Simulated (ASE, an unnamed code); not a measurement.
# Relaxing void in CaCrP2O7 (66 atoms), part 3 of 3

How does void in CaCrP2O7 (66 atoms) relax, and what do bonds, charges and levels look like afterwards?

unnamed code; Kohn-Sham DFT, revPBE, PAW (set soft_2), plane waves.

The cell: 6 Ca, 6 Cr, 12 P and 42 O. Without a Hubbard term or exact exchange, open shells on Cr are likely too delocalised.

So far. Step 3 (Relaxation): The relaxation changed the energy by -198 meV/atom, and atoms moved by 0.53 Å r.m.s., 1.8 Å at most.

## 5. Single point at the relaxed geometry

One more single point at the end of the walk gives the fuller output and checks the residual forces.

File input.yaml:

```yaml
crystal:
  lattice:
    - [12.624, 0.0, 0.0]
    - [4.92797, 12.0276, 0.0]
    - [0.19673, 0.81471, 6.86503]
  atoms:
    - { symbol: Ca, position: [0.30581, 0.2528, 0.2132] }
    - { symbol: Ca, position: [0.191, 0.36565, 0.62256] }
    - { symbol: Cr, position: [0.15296, 0.04053, 0.16442], spin: 3.0 }
    - { symbol: P, position: [0.4442, 0.1656, 0.86123] }
    [... 56 atom lines left out ...]
    - { symbol: O, position: [0.54252, 0.83615, 0.9307] }
    - { symbol: O, position: [0.80402, 0.81375, 0.44688] }
    - { symbol: O, position: [0.81236, 0.9578, 0.15995] }
    - { symbol: O, position: [0.89103, 0.95727, 0.49741] }
    - { symbol: O, position: [0.81848, 0.80363, 0.86637] }
    - { symbol: O, position: [0.69071, 0.71673, 0.1908] }
magnetization:
  spin_polarized: true
kpoints:
  mp_grid: { grid: [1, 1, 2] }
hamiltonian:
  xc: revpbe
scf:
  occupations: { method: fermi_dirac, width: 0.025 }
output:
  forces: true
  stress: true
  populations: true
  dos:
    method: { smearing: { sigma: 0.15 } }
    de: 0.1
    projected: { site_lists: { Ca: [Ca], Cr: [Cr], O: [O], P: [P] } }
  eigenvalues: true
  write_density: true
  write_potential: true
  volumetric_format: npy
  elf: true
```

Launch:

```sh
dft run input.yaml --threads 8 --pin off --max-ram 15872MiB --backend cpu --events-out ev --progress --plain --runs-dir out
```

Numbers of over 12 decimals in the logs are rounded to 6 here.

Output:

```text
[...]
Crystal: 66 atoms, lattice volume = 1042.362 Å³
Basis set: ecut = 420 eV, 20403 PW (Γ), exchange–correlation on 180×180×96 points (8 copies of the dense FFT grid, shifted against one another)
Bands: 303, of which v1, the nominal top of the filled ones, is band 228 counted from 1 (227 counted from 0)
Symmetry: 1 space group operations
[...]
k-points: 2
[...]
Starting moments: Σ|m| = 18 μB on 6 of 66 sites
[...]
SCF iter   1: F=—  HF=-64260.972571 eV  |F-HF|=—  |Δ(HF+E_count)|=         —  Δρ=5.45e-2 (↑5.45e-2 ↓3.96e-2)  dr2=1.10e2  dr2_m=5.70e0  M=18.000 μB ∫|m|=20.271 μB  β_m=0.30  ethr=3.10e-3  ⟨swp⟩=11.8  Hψ=6789  notcnv=0  defer=88
[...]
SCF iter  29: F=-64228.908957 eV  HF=-64228.908957 eV  |F-HF|=5.73e-8  |Δ(HF+E_count)|=  1.96e-10  Δρ=1.71e-6 (↑1.71e-6 ↓1.76e-7)  dr2=6.20e-8  dr2_m=7.11e-9  M=18.000 μB ∫|m|=19.273 μB  ethr=1.93e-12  ⟨swp⟩=22.5  Hψ=10580  notcnv=0
SCF 1 converged in 29 iterations: F = -64228.908957 eV  dr2 = 6.20e-8
[...]
WARN: The output density's exchange-correlation potential varies sharply where the density is thin. Do not read a vacuum level from v_tot or v_xc, or from such a field of the output density. On a cell that repeats whose density bears no net charge and no dipole along the vacuum's axis use v_es (v_loc + v_h of the components); [...]
SCF converged after 29 iterations
Magnetization: 18.0000 μB (237.0000 up, 219.0000 down)
Absolute magnetization: 19.3182 μB (∫|ρ↑−ρ↓|, with the PAW one-centre terms)
[...]
Per-site moments (μB) at R_I (Å): [(0.00797753, 0.934773), (0.00365973, 0.953358), (2.783684, 0.816728), (0.0018825, 0.625554), (0.00442692, 0.638324), [...]
Free energy (F): -64228.908957 eV
[...]
Internal energy: -64228.870988 eV  (E = F + TS)
E sigma→0 (E₀):  -64228.889973 eV
Entropy (-TS):   -0.037969 eV (-0.575 meV/atom)
Fermi energy:    4.993168 eV
[...]
--- Forces (eV/Å), atoms counted from 1 ---
  atom   1  Ca     0.00875830    -0.00589191    -0.01091967
  atom   2  Ca     0.00181605     0.01552397     0.01403468
  atom   3  Cr    -0.00010150    -0.00529548     0.00010734
  atom   4  P      0.00062682     0.01028941     0.00859352
  atom   5  P     -0.00606641     0.01047816    -0.01931526
  atom   6  P     -0.00224771     0.00466787     0.02388689
  atom   7  O     -0.00289904    -0.00435547    -0.00029936
  atom   8  O      0.00388367    -0.00687367     0.00556404
  atom   9  O     -0.00151841     0.00253964    -0.01618944
  atom  10  O     -0.00232370     0.00024432    -0.00050667
  atom  11  O      0.00790273    -0.00340145     0.00270661
  atom  12  O     -0.00212683     0.00001087    -0.01322698
  atom  13  O     -0.00007647    -0.01646109     0.00597360
  atom  14  O     -0.00544017    -0.00101715    -0.00717874
[...]
atom  65  O      0.00140677    -0.00133116     0.00474284
  atom  66  O      0.00099041    -0.00384143    -0.00035893
  max |Σ_I F_I| component: 6.29e-5 eV/Å
--- Stress (GPa, compression-positive) ---
       -0.100127      -0.791716       0.141877
       -0.791713      -0.613854       0.721866
        0.141881       0.721867      -3.026756
  P = ⅓ Tr σ = -1.2469 GPa (-12.469 kbar)
--- Band table (eV) ---
[...]
--- Löwdin populations: 66 sites ---
  site symbol       q [e]    m [muB]
     0     Ca      8.2316     0.0053
     1     Ca      8.2477     0.0082
     2     Cr     12.7187     3.3865
[...]
65      O      6.9139    -0.0051
  spilling = 0.013538 (of n_electrons = 456.000000)
```

Wall time 84 s (8 threads of Arm Neoverse V1, shared host); peak memory 4.9 GiB; 10 min of CPU time.

The program notes that the exchange-correlation potential is rough where the density is thin.

Numbers from this run:

```
free energy                             : -64228.9090 eV
free energy per atom                    : -973.1653 eV/atom
SCF cycles                              : 29
pressure                                : -1.247 GPa
r.m.s. force component                  : 0.00656 eV/Å
longest force                           : 0.02444 eV/Å
Fermi energy                            : 4.993 eV
levels partly filled by over 2 per cent : 7
total moment                            : 18 μB
absolute moment                         : 19.32 μB
spilling of the projection              : 0.01354
```

Löwdin charges by element (they lack the spilled electrons, 0.094 e an atom on average):

```
element  coordination  atoms  mean charge (e)  spread   least    most
     Ca           all      6             1.73  0.0233    1.69    1.77
     Cr           all      6             1.32  0.0227    1.28    1.35
      O           all     42           -0.832  0.0744  -0.952  -0.600
      P           all     12             1.90   0.389    1.21    2.14
```

Magnetic moments by element:

| element | coordination | atoms | mean moment (μB) | spread | least | most |
| --- | --- | --- | --- | --- | --- | --- |
| Ca | all | 6 | 0.004 | 0.0024 | 3.0e-4 | 0.008 |
| Cr | all | 6 | 2.30 | 0.502 | 1.61 | 2.79 |
| O | all | 42 | -0.0018 | 0.0139 | -0.0509 | 0.0423 |
| P | all | 12 | 0.0033 | 0.001 | 0.0015 | 0.0044 |

States in the cell by windows of 1 eV, zero at the Fermi level; the larger projections on atomic orbitals stand beside the total:

```
from (eV)  to (eV)  total up  total down   O p  Cr d  P p  O s
      -18      -17       1.8         1.3   0.0   0.2  0.0  2.7
      -17      -16       0.8         0.9   0.0   0.1  0.0  1.5
      -16      -13       0.0         0.0   0.0   0.0  0.0  0.0
      -13      -12       0.4         0.3   0.4   0.0  0.1  0.1
      -12      -11       4.6         4.7   5.3   0.1  1.0  1.2
      -11      -10       1.0         1.0   1.0   0.0  0.1  0.3
      -10       -9       4.6         4.3   5.2   0.2  0.3  1.6
       -9       -8       6.2         5.9   7.9   0.3  1.5  1.3
       -8       -7      14.6        14.4  20.5   0.9  4.3  2.3
       -7       -6      12.1        12.1  17.9   0.9  3.0  1.5
       -6       -5      18.4        16.5  29.1   1.8  1.6  0.7
       -5       -4      23.3        22.8  39.9   3.0  1.1  0.6
       -4       -3      27.5        28.7  50.3   3.3  0.8  0.4
       -3       -2      13.5        14.1  25.2   1.2  0.4  0.1
       -2       -1      12.9         4.2   5.6   8.4  1.4  0.1
       -1        0       7.8         0.0   2.3   4.9  0.1  0.1
        0        1       7.3         0.0   1.8   4.8  0.1  0.3
        1        2       3.9         9.5   2.2  10.0  0.2  0.4
        2        3       0.9        19.3   2.0  16.3  0.4  0.6
        3        4       5.5         5.9   1.2   1.0  2.7  0.8
        4        5      15.3        14.5   1.6   0.3  2.5  1.0
```

Between -26 and -18 eV lie 115 more states.

The stored curve holds about 396 of the 456 electrons; the rest, give or take the few that broadening carries across the Fermi level, lie in deeper levels below its range.

The levels nearest the highest filled one (over half full), pooled over k-points and spins:

| level less the highest filled one (eV) | occupation |
| --- | --- |
| -0.366 | 1 |
| -0.181 | 1 |
| -0.171 | 1 |
| -0.130 | 0.999 |
| -0.121 | 0.999 |
| 0 | 0.847 |
| 0.0546 | 0.385 |
| 0.0665 | 0.28 |
| 0.0741 | 0.223 |
| 0.0774 | 0.201 |
| 0.127 | 0.033 |
| 0.128 | 0.033 |

Spin density in the ac plane at fractional y = 0.508, through the centre, with atoms of Cr and O within 0.45 Å of it.

Ten even steps from '0' (0.0 e/Å³) to '9' (2.2 e/Å³), each cell a mean:
```
000000000000000000000000000000000000
000000000000000000000000000001000000
000000000000000000000000000011000000
000000000000000000000000000001000000
000000000000000000000000000000000000
000000000000000000000000000000000000
000000000000000000000000000000000000
000000000000000000000000000000000000
000000000000000000000000000000000000
000000000000000000000000000000000000
000000000000000000000000000000000000
000000000000000000000000000000000000
000001100000000000000000000000000000
000036410000000000000000000000000000
000149820000000000000000000000000000
000037620000000000000000000000000000
000012100000000000000000000000000000
000000000000000000000000000000000000
000000000000000000000000000000000000
```
Columns run along a (12.6 Å), rows up along c (6.9 Å). Atoms in or near the plane, at fractional coordinates: Cr at (0.15, 0.21), O at (0.17, 0.82), O at (0.79, 0.14).

Valence density in the ac plane at fractional y = 0.508, through the centre, with atoms of Cr and O within 0.45 Å of it. It is the smooth field of the valence electrons, not physical close to the nuclei.

Ten steps, logarithmic in the rise over the least value, from '0' (0 e/Å³) to '9' (12 e/Å³), each cell a mean:
```
000012221000000000000000000122211000
000135642100000000000000000133321100
001258874100000000000000000135432100
001258874100000000000000000134432100
001246763100000000000000000023221100
000134432100000000000000000011111000
001222221000000000000000000111110000
012332210000000000000000000133321000
024553210000000000000000001245531000
124554210000000000000000001356531000
023443211000000000000000001245431000
012332211110000000000000001123221000
001234432210000000000000001111110000
001368863210000000000000001222100000
011479973210000000000000012444210000
011369863100000000000000013675310000
001245531000000000000000014676410000
000111110000000000000000013565310000
000011100000000000000000001233210000
```
Columns run along a (12.6 Å), rows up along c (6.9 Å). Atoms in or near the plane, at fractional coordinates: Cr at (0.15, 0.21), O at (0.17, 0.82), O at (0.79, 0.14).

Mean Löwdin charges: Ca +1.73, Cr +1.32, O -0.83, P +1.90 e (they miss 1.4 % of the electrons, so they add up to more than the cell's charge). The cell holds a total moment of 18.0 μB; no search proves this magnetic order the lowest. Within 0.4 eV of the Fermi level the largest share is Cr d (66 % of the projected weight).

The surroundings of the centre named in the set-up, nearest first, numbered as they follow in the input and with coordinates relative to it.

```
atom      x      y      z  distance (Å)  bonds  Löwdin charge (e)  moment (μB)
 P40   3.03  -1.49  -1.29          3.61      3               1.21         0.00
 O48   3.66  -0.58  -0.14          3.71      2              -0.88        -0.01
 O26   0.92   3.28  -1.65          3.79      2              -0.72         0.00
 O42  -1.45  -3.43   1.27          3.93      2              -0.72         0.00
 O28  -3.39   2.04   0.50          3.99      2              -0.92         0.00
 O13  -3.60  -1.22  -1.44          4.06      3              -0.93         0.04
 O46   3.18  -0.72  -2.66          4.21      2              -0.79         0.00
 O66   3.07   2.24  -2.29          4.44      2              -0.91         0.00
 P23  -0.10   4.35  -0.90          4.44      3               1.24         0.00
Cr37   3.80  -0.48   2.25          4.45      4               1.35         2.71
 O49   2.98  -2.34   2.36          4.46      2              -0.79        -0.01
 P39  -0.26  -4.43   0.59          4.47      3               1.23         0.00
```

The column of bonds counts only the pairs O-P within 2.23 Å, O-Ca within 2.83 Å, O-Cr within 2.33 Å; other neighbours, such as metal atoms beside each other in a compound, aren't counted, and periodic images can show an atom twice.

## 6. What came out

```yaml
energy_change_in_the_relaxation: -198.2 meV/atom
r_m_s_displacement: 0.533 Å
largest_displacement: 1.767 Å
free_energy_per_atom: -973.1653 eV/atom
density: 2.543 g/cm³
pressure: -1.247 GPa
r_m_s_force_component: 0.00656 eV/Å
wall_time_of_the_3_dft_runs: 26 min
```

What this shows: Relaxation lowers the energy by 198 meV/atom and moves atoms by 0.53 Å r.m.s.; the r.m.s. force component goes from 1.5 to 0.0066 eV/Å, the pressure goes from 4.7 to -1.2 GPa. From the first step to the last the energy fell by 13.083 eV, and the largest move was 1.77 Å (Ca1). The O-P bonds go from 1.537 Å (spread 0.050) to 1.585 Å (spread 0.063). Counting bonds to P alone, not to Cr, 14 % of the oxygens join two of these atoms and 79 % one; 7 % join none. 7 levels are partly filled, by over 2 % (on the run's k-points): no clear gap opens at this level. Levels of broken or missing bonds inside a gap of the host would look the same. The cell holds a total moment of 18.0 μB; no search proves this magnetic order the lowest.

**Limits.** The run was spin polarised, started with 6 parallel moments, ending at 18.0 μB in the cell; that starting order needn't be the real material's, and it bears on forces, charges and levels.

[Logs are printed without paths, hosts, clocks, repeated set-up lines and the standing remarks that a program may print on its own settings, such as how far it seeks lower states.]

[Hosts, paths, dates, database ids (printed as entryN), source tags and the programs' standing remarks are cut or masked in the printed files.]
